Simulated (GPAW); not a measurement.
# S K-edge XANES of S on a P site in ZrCu2P2, part 2 of 2

Aim: near-edge spectra at the defect, next to it and farther off in S on a P site in ZrCu2P2.

GPAW 26.7.0; X-ray absorption from dipole matrix elements to empty bands, plane-wave PAW PBE.

So far. Step 7 (Spectrum with XCH, Cu atom 9): Main maxima below 24 eV (height): 7.0 eV (1.25), 14.6 eV (1.26) and 23.0 eV (1.24). A K edge sees empty p states on the absorber. Step 7 (Spectrum with XCH, Cu atom 9): The total-energy difference is 8980.54 eV. The tabulated edge of the element is 8979 eV. The functional leaves an error of a few eV in such absolute values.

### Step 8. Spectrum with XCH, Cu atom 6

The absorber has 3 P at 2.28 Å, 1 P at 2.43 Å and 3 Cu at 2.76 Å (7-fold; 3.7 Å from the defect atom).

xas.py

```python
import numpy as np
from ase import Atoms
from ase.parallel import parprint, paropen
from gpaw import GPAW, PW, FermiDirac, Mixer, MixerDif, setup_paths
from gpaw.test import gen
setup_paths.insert(0, '.')
gen('Cu', name='fch1s', xcname='PBE', corehole=(1, 0, 1), write_xml=True)
from gpaw.mpi import world
world.barrier()

atoms = Atoms('Zr3Cu6SP5',
    cell=[[5.69573091, 3.28843177, 0],
     [0, -6.57686354, 0],
     [1.89857697, 3.28843177, -6.15259226]],
    scaled_positions=[[0.9979289, 0.0114165, 0.0039406],
     [0.3428796, 0.6687373, 0.0039404],
     [0.6552476, 0.3237849, 0.0039422],
     [0.2165394, 0.4501254, 0.3503738],
     [0.546311, 0.1203546, 0.3610586],
     [0.8809613, 0.7857001, 0.357102],
     [0.4635729, 0.8870399, 0.6357444],
     [0.7796294, 0.5456045, 0.6357449],
     [0.1210655, 0.2030987, 0.635745],
     [0.0812438, 0.5854273, 0.7562759],
     [0.4160157, 0.2506534, 0.7519594],
     [0.7491073, 0.9175634, 0.7526871],
     [0.5845614, 0.7502818, 0.2504709],
     [0.9163827, 0.4180853, 0.2504709],
     [0.2485783, 0.0821019, 0.250471]],
    magmoms=[0.0, 0.0, 0.0, 0.0, 0.0, 0.0, 0.0, 0.0, 0.0, 0.5, 0.0, 0.0, 0.0, 0.0, 0.0],
    pbc=True)
atoms.calc = calc = GPAW(legacy_gpaw=True, mode=PW(400, force_complex_dtype=True), xc='PBE', setups={5: 'fch1s'},
    kpts={'size': (3, 3, 3), 'gamma': True}, occupations=FermiDirac(0.1),
    charge=-1, mixer=MixerDif(0.05, 8, 50), maxiter=150,
    convergence={'density': 0.0001, 'eigenstates': 1e-6}, txt='scf.txt')
energy = atoms.get_potential_energy() + calc.get_reference_energy()
ef = calc.get_fermi_level()
out = dict(energy=energy, fermi=ef, forces=atoms.get_forces().tolist(), magmoms=atoms.get_magnetic_moments().tolist())
parprint(f'all-electron energy {energy:.4f} eV, Fermi level {ef:.4f} eV')
ev = np.array([[calc.get_eigenvalues(k, s) for k in range(len(calc.get_ibz_k_points()))] for s in range(calc.get_number_of_spins())])
out['homo'], out['lumo'], out['counts'] = ev[ev < ef].max(), ev[ev > ef].min(), sorted(set((ev < ef).sum((0, 2)).tolist()))
out['filled'] = (ev[:, 0] < ef).sum(1).tolist()

from ase.units import Ha
from gpaw.xas import dipole_matrix_elements
nb = int(calc.get_number_of_electrons() / 2) + 124
top, nb = nb, nb + 8 + nb // 12
nscf = calc.fixed_density(kpts={'size': (4, 4, 4), 'gamma': True}, nbands=nb,
    convergence={'bands': top, 'eigenstates': 5e-3}, maxiter=60, txt='nscf.txt')
cell = atoms.cell.array
ops = [cell.T @ U.T @ np.linalg.inv(cell.T) for U in nscf.wfs.kd.symmetry.op_scc]
E = np.arange(-6, 28, 0.1)
fwhm = np.interp(E, [4, 25], [1.55, 3.5])
Y, X, zero, highest = 0, 0, 1e9, 1e9
for spin in range(nscf.get_number_of_spins()):
    wfs = nscf.wfs
    mine = wfs.bd.get_slice()  # this rank's bands
    A = dipole_matrix_elements(wfs.setups[5])
    eps = np.zeros((wfs.kd.nibzkpts, nb))
    d = np.zeros((3, A.shape[1], wfs.kd.nibzkpts, nb), complex)
    for kpt in wfs.kpt_u:
        if kpt.s == spin and 5 in kpt.P_ani:
            eps[kpt.k, mine] = kpt.eps_n * Ha
            d[:, :, kpt.k, mine] = (kpt.weight * wfs.nspins / 2) ** 0.5 * np.inner(A, kpt.P_ani[5])
    world.sum(eps)
    world.sum(d)
    T = np.einsum('amkn,bmkn->abkn', d, d.conj()).real
    T = sum(np.einsum('ai,ijkn,bj->abkn', R, T, R) for R in ops) / len(ops)
    empty = eps > ef
    zero, highest = min(zero, eps[empty].min()), min(highest, eps[:, top - 1].min())
    lines = [(eps, T, empty)] if spin == 0 else lines + [(eps, T, empty)]
for eps, T, empty in lines:
    f = np.einsum('aakn->akn', T).reshape(3, -1)
    x = eps.ravel() - zero
    w = np.interp(x, E, fwhm) / 2.35482
    g = np.exp(-0.5 * ((E[:, None] - x) / w) ** 2) / (w * (2 * np.pi) ** 0.5)
    Y = Y + (f * empty.ravel()) @ g.T
    X = X + (f * ~empty.ravel()) @ g.T
out.update(E=E.round(2).tolist(), xas=Y.tolist(), xes=X.tolist(), zero=zero, valid=highest - zero, nk=len(eps), nb=nb)
for i in range(0, len(E), 10):
    parprint(f'{E[i]:7.2f}', *(f'{v:10.3e}' for v in Y[:, i]))
import json
with paropen('out.json', 'w') as f:
    json.dump(out, f)
```

Run with:

```
> OMP_NUM_THREADS=1 mpirun -n 4 gpaw python xas.py
```

It took 3.3 min on 4 MPI ranks of AMD EPYC 9R14 (Zen 4), shared host; peak memory 0.94 GiB; 13 min of CPU time.

The Cu K spectrum, Cu atom 6, excited-electron core hole (neutral cell) (energy from the lowest empty level; intensity scaled to a mean of 1 over the first 20 eV):

```tsv
E (eV)	isotropic	ε ∥ x	ε ∥ z
-2.0	0.00	0.00	0.00
-1.4	0.00	0.00	0.01
-0.8	0.03	0.01	0.05
-0.2	0.08	0.06	0.14
0.4	0.18	0.15	0.22
1.0	0.30	0.31	0.26
1.6	0.41	0.48	0.28
2.2	0.51	0.60	0.33
2.8	0.63	0.72	0.45
3.4	0.76	0.84	0.60
4.0	0.88	0.93	0.77
4.6	1.02	1.03	1.01
5.2	1.12	1.05	1.27
5.8	1.17	1.00	1.51
6.4	1.21	0.98	1.68
7.0	1.24	1.01	1.70
7.6	1.17	1.00	1.50
8.2	1.04	0.95	1.21
8.8	0.97	0.96	0.99
9.4	0.97	1.01	0.88
10.0	0.99	1.05	0.87
10.6	1.01	1.05	0.92
11.2	1.03	1.06	0.97
11.8	1.07	1.10	1.02
12.4	1.11	1.14	1.06
13.0	1.16	1.17	1.12
13.6	1.21	1.21	1.20
14.2	1.26	1.25	1.28
14.8	1.28	1.27	1.31
15.4	1.26	1.25	1.28
16.0	1.20	1.20	1.21
16.6	1.15	1.15	1.15
17.2	1.13	1.13	1.14
17.8	1.13	1.12	1.16
18.4	1.14	1.12	1.19
19.0	1.15	1.12	1.20
19.6	1.15	1.13	1.18
20.2	1.16	1.16	1.16
20.8	1.19	1.20	1.16
21.4	1.22	1.23	1.18
22.0	1.25	1.25	1.24
22.6	1.27	1.26	1.30
23.2	1.28	1.24	1.34
23.8	1.26	1.21	1.35
24.4	1.22	1.17	1.32
25.0	1.18	1.13	1.27
```

Main maxima below 24 eV (height): 7.0 eV (1.24), 14.8 eV (1.28) and 23.0 eV (1.28). 

The total-energy difference is 8980.56 eV.

### Step 9. Site by site

```tsv
atom	surroundings	onset shift (eV)	energy of the highest intensity below 16 eV
9	2 P at 2.28 Å, 1 S at 2.37 Å and 1 P at 2.37 Å (distorted tetrahedral; 2.4 Å from the defect atom)	+0.00	14.6
6	3 P at 2.28 Å, 1 P at 2.43 Å and 3 Cu at 2.76 Å (7-fold; 3.7 Å from the defect atom)	+0.02	14.8
```

On one energy scale, from the first site's zero:

```tsv
E (eV)	atom 9	atom 6
-2.0	0.00	0.00
-1.0	0.02	0.01
0.0	0.12	0.11
1.0	0.34	0.29
2.0	0.54	0.47
3.0	0.70	0.67
4.0	0.89	0.88
5.0	1.09	1.09
6.0	1.18	1.18
7.0	1.25	1.24
8.0	1.12	1.08
9.0	0.99	0.96
10.0	0.99	0.99
11.0	1.01	1.02
12.0	1.08	1.09
13.0	1.15	1.15
14.0	1.23	1.24
15.0	1.25	1.28
16.0	1.15	1.20
17.0	1.08	1.13
18.0	1.11	1.14
19.0	1.13	1.15
20.0	1.15	1.16
21.0	1.19	1.19
22.0	1.22	1.25
23.0	1.24	1.28
24.0	1.21	1.25
25.0	1.14	1.18
```

### Step 10. Results

| Property | Result |
| --- | --- |
| absorber and edge | S K, atom 10 of the ground-state input (counted from 1) |
| surroundings | 3 Cu at 2.37 Å, 1 Cu at 2.50 Å and 3 Zr at 2.73 Å (7-fold; the defect atom itself) |
| highest intensity below 16 eV | 4.6 eV above the zero, height 1.91 |
| photon energy of the zero (spin-polarised hole, raw) | 2467.1 eV (uncertain by a few eV) |

**Reading.** The S K edge of atom 10, with 3 Cu at 2.37 Å, 1 Cu at 2.50 Å and 3 Zr at 2.73 Å (7-fold; the defect atom itself), has its highest intensity of the first 16 eV at 4.6 eV above the zero, near 2472 eV in photon energy (uncertain by a few eV), 1.9 times the mean level of the first 20 eV (Gaussian full width 0.9 eV up to 4 eV, rising linearly to 3.5 eV at 25 eV). The Cu K spectra of the 2 sites differ in shape by up to 3 % r.m.s. after the best shift, and their zeros spread over 0.02 eV. At the S K edge of atom 10 polarisation matters most near 6.0 eV, where the curves differ by 0.8 on this scale. The hole lies in one spin channel, while the script sums the empty states of both and takes the lower zero; where the two channels are split, this blurs and shifts the curve. The cell shows no gap over 0.35 eV; the host's own band filling, the defect's levels or the functional may be the cause. The starting moments shrank to 0.00 μB or less, so this is hardly a magnetic state. In so small a cell the defects form an ordered array, and no site is far from one. The mesh is coarse (0.29 Å⁻¹ between points), so small maxima may be mesh ripples. Lifetime broadening is put in by hand, and intensities beyond about 20 eV depend on it and on the partial waves; weight that the partial waves miss at high energy is lost.

[Logs are printed without paths, hosts, clocks, repeated set-up lines and the standing remarks that a program may print on its own settings, such as how far it seeks lower states.]

[Hosts, paths, dates, database ids (printed as entryN), source tags and the programs' standing remarks are cut or masked in the printed files.]

[Lists of maxima count a maximum above −3 eV only where it reaches 4 % of the highest in the window and stands out from its surroundings by 2 % of it (1.5 % where it reaches 55 %); shoulders and weaker maxima are passed over, and of the rest the first, up to two pre-edge ones and the few strongest are named.]
